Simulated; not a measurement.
# EuIn2Au: parallel and opposed starts, part 2 of 2

Does EuIn2Au prefer parallel or opposed moments?

Plane-wave spin-polarised DFT; first run at LDA with U = 3.6 eV on Eu f; each input names its own settings.

So far, largest site moment (μB): step 2 (order 1, typed as ferro ++) 6.90; step 3 (order 2, typed as antiferro +−) 6.89; step 4 (order 3, typed as antiferro q=(0,1/2,1/2) +−+−) 6.89.

In doubt: couplings from runs with rigid moments are approximate, which bears on exchange couplings and what follows from them.

**5. Order 4, typed as antiferro q=(0,0,1/2) +−+−**

Level of this step: LDA with U = 3.6 eV on Eu f; plane-wave spin-polarised DFT, collinear, default PAW files, self-consistent single point.

A self-consistent run from these starting moments shows which magnetic state they lead to.

The cell is doubled to 16 atoms to hold this order.

This run holds the same structure in another cell (b 15.123 → 7.562 Å, c 9.670 → 12.053 Å, α 38.6 → 90.0°, β 104.0 → 112.8°).

input.yaml

```yaml
crystal:
  lattice:
    - [4.6859990966, 0.0, 0.0]
    - [0.0, 7.5617210805, 0.0]
    - [-4.6708911364, 0.0, 11.1114319872]
  atoms:
    - { symbol: Eu, position: [0.92244172, 0.25, 0.42256061], spin: 7.0 }
    - { symbol: Eu, position: [0.92244172, 0.25, 0.92256061], spin: -7.0 }
    - { symbol: Eu, position: [0.07755828, 0.75, 0.07743939], spin: 7.0 }
    - { symbol: Eu, position: [0.07755828, 0.75, 0.57743939], spin: -7.0 }
    - { symbol: In, position: [0.36478032, 0.55187073, 0.364612425] }
    - { symbol: In, position: [0.36478032, 0.55187073, 0.864612425] }
    - { symbol: In, position: [0.63521968, 0.44812927, 0.135387575] }
    - { symbol: In, position: [0.63521968, 0.44812927, 0.635387575] }
    - { symbol: In, position: [0.36478032, 0.94812927, 0.364612425] }
    - { symbol: In, position: [0.36478032, 0.94812927, 0.864612425] }
    - { symbol: In, position: [0.63521968, 0.05187073, 0.135387575] }
    - { symbol: In, position: [0.63521968, 0.05187073, 0.635387575] }
    - { symbol: Au, position: [0.20945355, 0.25, 0.2098764] }
    - { symbol: Au, position: [0.20945355, 0.25, 0.7098764] }
    - { symbol: Au, position: [0.79054645, 0.75, 0.2901236] }
    - { symbol: Au, position: [0.79054645, 0.75, 0.7901236] }
magnetization:
  spin_polarized: true
kpoints:
  mp_grid: { grid: [8, 6, 3] }
hamiltonian:
  xc: lda
  hubbard:
    sites: [{ species: Eu, l: f, u_eff: 3.6 }]
    projectors: ortho-atomic
scf:
  occupations: { method: fermi_dirac, width: 0.05 }
  lower_state_search: "off"
checkpoint:
  write: ground.run
  compress: false
  write_wavefunctions: false
  write_every: 100000
```

The run is started by

```
$ dft run input.yaml --threads 4 --pin off --max-ram 8192MiB --backend cpu --events-out ev --progress --plain --runs-dir out
```

Numbers of over 12 decimals in the logs are rounded to 6 here.

Output:

```text
[...]
Crystal: 16 atoms, lattice volume = 393.725 Å³
Basis set: ecut = 420 eV, 7703 PW (Γ)
Bands: 166, of which v1, the nominal top of the filled ones, is band 124 counted from 1 (123 counted from 0)
Symmetry: 4 space group operations
[...]
k-points: 52 of 144
[...]
Starting moments: Σ|m| = 28 μB on 4 of 16 sites
[...]
Free energy (F): -129388.385697 eV
[...]
Internal energy: -129388.337310 eV  (E = F + TS)
E sigma→0 (E₀):  -129388.361504 eV
Entropy (-TS):   -0.048387 eV (-3.024 meV/atom)
Fermi energy:    12.676049 eV
[...]
Occupation matrices written to <dir>
[key lines of the parts left out:]
SCF converged after 17 iterations
Magnetization: 0.0000 μB (124.0000 up, 124.0000 down)
```

Wall time 3.3 min (4 threads of Arm Neoverse V2, shared host); peak memory 5.7 GiB; 13 min of CPU time.

The run ends antiferromagnetic, with moments up to 6.89 μB, 1.15 meV an atom above the first run in free energy.

**6. Run 5 (antiferro q=(0,0,1/2) +−−+)**

The density is converged from the given moments; the state reached depends on that start.

This order needs a doubled cell of 16 atoms.

Changes to input.yaml since step 5:

```diff
@@ -8,4 +8,4 @@
     - { symbol: Eu, position: [0.92244172, 0.25, 0.92256061], spin: -7.0 }
-    - { symbol: Eu, position: [0.07755828, 0.75, 0.07743939], spin: 7.0 }
-    - { symbol: Eu, position: [0.07755828, 0.75, 0.57743939], spin: -7.0 }
+    - { symbol: Eu, position: [0.07755828, 0.75, 0.07743939], spin: -7.0 }
+    - { symbol: Eu, position: [0.07755828, 0.75, 0.57743939], spin: 7.0 }
     - { symbol: In, position: [0.36478032, 0.55187073, 0.364612425] }
```

Output:

```text
[...]
Crystal: 16 atoms, lattice volume = 393.725 Å³
Basis set: ecut = 420 eV, 7703 PW (Γ)
Bands: 166, of which v1, the nominal top of the filled ones, is band 124 counted from 1 (123 counted from 0)
Symmetry: 4 space group operations
[...]
k-points: 52 of 144
[...]
Starting moments: Σ|m| = 28 μB on 4 of 16 sites
[...]
Free energy (F): -129388.393999 eV
[...]
Internal energy: -129388.345006 eV  (E = F + TS)
E sigma→0 (E₀):  -129388.369503 eV
Entropy (-TS):   -0.048993 eV (-3.062 meV/atom)
Fermi energy:    12.677682 eV
[...]
Occupation matrices written to <dir>
[key lines of the parts left out:]
SCF converged after 17 iterations
Magnetization: -0.0000 μB (124.0000 up, 124.0000 down)
```

Elapsed: 3 min, on 4 threads; peak memory 5.7 GiB; 12 min of CPU time.

The run ends antiferromagnetic, with moments up to 6.89 μB, 0.628 meV an atom above the first run in free energy.

**7. Ranking**

Lowest of the starts tried; no proof of the ground state. Ranking, by row:

```
                 typed order        final state  order kept  energy over the lowest (meV an atom)  energy (meV a magnetic atom)  largest moment (μB)  net moment (μB a cell)  atoms
                    ferro ++      ferromagnetic         yes                                     0                             0                6.898                   14.21      8
  antiferro q=(0,0,1/2) +--+  antiferromagnetic         yes                                 0.628                         2.511                6.894                       0     16
antiferro q=(0,1/2,1/2) +-+-  antiferromagnetic         yes                                 0.989                         3.957                6.892                       0     16
  antiferro q=(0,0,1/2) +-+-  antiferromagnetic         yes                                 1.147                         4.587                 6.89                       0     16
                antiferro +-  antiferromagnetic         yes                                 1.264                         5.056                6.891                       0      8
```

**8. Do the couplings give these energies?**

Couplings from a run on the lowest state (rigid moments), the nearest shells, then any above a tenth of the largest J:

| pair | distance (Å) | mean J (meV) | range within the shell (meV) |
| --- | --- | --- | --- |
| Eu–Eu | 4.15 | 0.666 | 0 |
| Eu–Eu | 4.69 | -0.227 | 0 |
| Eu–Eu | 5.87 | 0.0946 | 0 |
| Eu–Eu | 6.03 | 0.113 | 0 |
| Eu–Eu | 6.26 | 0.212 | 0 |
| Eu–Eu | 7.56 | -0.0732 | 0 |
| Eu–Eu | 8.53 | 0.0544 | 0 |
| Eu–Eu | 8.85 | -0.0664 | 0.0067 |
| Eu–Eu | 10.12 | -0.0965 | 0 |

With E = −Σ J e·e over ordered pairs, summed pair by pair out to 11.47 Å, the orders cost (meV a magnetic atom):

| typed order | self-consistent | from the couplings |
| --- | --- | --- |
| ferro ++ | 0.0 | 0.0 |
| antiferro q=(0,0,1/2) +--+ | 2.5 | 2.0 |
| antiferro q=(0,1/2,1/2) +-+- | 4.0 | 3.8 |
| antiferro q=(0,0,1/2) +-+- | 4.6 | 5.1 |
| antiferro +- | 5.1 | 4.7 |

**9. Outcome**

- lowest state found: ferromagnetic (typed ferro ++)
- largest site moment in that state: 6.90 μB
- net moment a cell in that state: 14.2 μB
- next state: antiferromagnetic, 2.51 meV a magnetic atom higher

What this shows: Of the runs that finished, the ferromagnetic state from the start «ferro ++» lies lowest, with moments up to 6.90 μB, 2.5 meV a magnetic atom below the next, an antiferromagnetic state. The moments on Eu change by no more than 1 % between the orders, so they keep their size. The couplings rank the orders otherwise than the self-consistent runs; why was not tested.

To bear in mind: Only free energies at a smearing of 0.05 eV are compared; with states at the Fermi level the differences shift at zero width. Only 5 distinct end states were reached, which is no proof of the ground state: further patterns and wavevectors are not in the ranking. The cell is a computed entry of a database, at its computed volume; whether it is the phase that this substance takes at low temperature was not checked, so the results belong to this structure alone. The program's own search for lower states was off in the run that this rests on. The 4f shell is half filled, so it carries no orbital moment to first order.

[Logs and program files are shortened in this print: banners, set-up blocks, solver, clock and traceback lines can be left out without a mark of their own.]

[Logs are printed without paths, hosts, clocks, repeated set-up lines and the standing remarks that a program may print on its own settings, such as how far it seeks lower states.]

[Hosts, paths, dates, database ids (printed as entryN), source tags and the programs' standing remarks are cut or masked in the printed files.]

[Where a cell is said to come from a database of computed structures, the database is the Materials Project.]
